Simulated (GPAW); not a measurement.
MgTe (F-43m), treated twice.

```
Mg Te
1.0
     0.00000    3.23200    3.23200
     3.23200    0.00000    3.23200
     3.23200    3.23200    0.00000
Mg Te
1 1
Direct
  0.00000 0.00000 0.00000
  0.75000 0.75000 0.75000
```

The cell and positions are those that the Materials Project relaxed with its own functionals (PBE, PBE+U or r2SCAN), kept fixed. Spin-orbit coupling is left out unless a run names it.

The first (GPAW, G0W0 on LDA, PAW, 4×4×4 mesh, 201 bands, screening to 120 eV, Godby-Needs plasmon pole) moved the gap on the mesh from 2.20 eV to 3.52 eV.

What gap does the second give (GPAW, one-shot HSE06 on LDA, PAW, 4×4×4 mesh, static)?

3.15 eV, that is −0.37 eV from the first. A hybrid holds a fixed share of exchange, and no screening is computed.

Measured cost of this study's runs, whether or not they are used above (GPAW, MgTe, 2 atoms, cutoff 450 eV), all on 4 MPI ranks of Arm Neoverse V2, shared host:

| run | level | k-mesh | bands | screening cutoff | frequencies | wall time |
| --- | --- | --- | --- | --- | --- | --- |
| SCF | LDA | 6×6×6 | – | – | – | 3.4 s |
| states at fixed density | LDA | 4×4×4 | 443 | – | – | 9.3 s |
| G0W0 | LDA | 4×4×4 | 201 | 120 eV | plasmon pole | 37 s |
| hybrid levels | HSE06 on LDA | 4×4×4 | – | – | – | 2.3 s |

Each time is that of one step. Some steps read the files of earlier runs, which need not all be listed here.

[Paths, hosts, dates, memory and timing lines, banners, echoed tables and standing remarks are left out of the program output.]

[Logs are printed without paths, hosts, clocks, repeated set-up lines and the standing remarks that a program may print on its own settings, such as how far it seeks lower states.]

[Runs of the session that timed out or met a known fault of the program may be left out.]

[Hosts, paths, dates, database ids (printed as entryN), source tags and the programs' standing remarks are cut or masked in the printed files.]
